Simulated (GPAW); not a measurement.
An input for GPAW 26.7.0 (SnS2 (Berndtite-2T)):

```python
import json
import numpy as np
from gpaw.mpi import world
from gpaw.response.g0w0 import G0W0

gw = G0W0('full.gpw',
    filename='gw',
    kpts=[0, 3],
    bands=(11, 15),
    ecut=100,
    nbands=152,
    integrate_gamma='WS',
    frequencies={'type': 'nonlinear', 'domega0': 0.025, 'omega2': 5.0},
    eta=0.3,
    nblocksmax=True)
gw.calculate()
res = {mode: {k: v for k, v in r.items() if k != 'sigma_eskwn'}
       for mode, r in gw.all_results.items()}

if world.rank == 0:
    with open('result.json', 'w') as f:
        json.dump(res, f, default=lambda x: x.tolist())
```

The database entry behind the starting cell differs from later determinations by our own check (c about 0.5 % short), so it need not match the best structure at ambient conditions.

```sh
mpirun -n 4 gpaw python run.py
```

The stored states that it reads are on a 3×3×2 mesh. The structure is trigonal, space group P-3m1 (No. 164). The conventional cell has a = 3.639 Å, b = 3.639 Å, c = 5.868 Å, α = 90.00°, β = 90.00°, γ = 120.00°. Sn has 6 S at 2.56 Å nearest. Nearest to S lie 3 Sn at 2.56 Å. Farther neighbours and most contacts between anions are not listed.

Q: How long will it take on 4 MPI ranks of Arm Neoverse V1, shared host, and how much memory?

It took 68 s; on shared hardware allow 34 s to 2.3 min. Peak host memory was 1.8 GiB.

The screening grows as filled bands × empty bands × pairs of k points, times the square of the screening basis for the matrix.

[Paths, hosts, dates, memory and timing lines, banners, echoed tables and standing remarks are left out of the program output.]

[Logs are printed without paths, hosts, clocks, repeated set-up lines and the standing remarks that a program may print on its own settings, such as how far it seeks lower states.]

[Runs of the session that timed out or met a known fault of the program may be left out.]

[Hosts, paths, dates, database ids (printed as entryN), source tags and the programs' standing remarks are cut or masked in the printed files.]
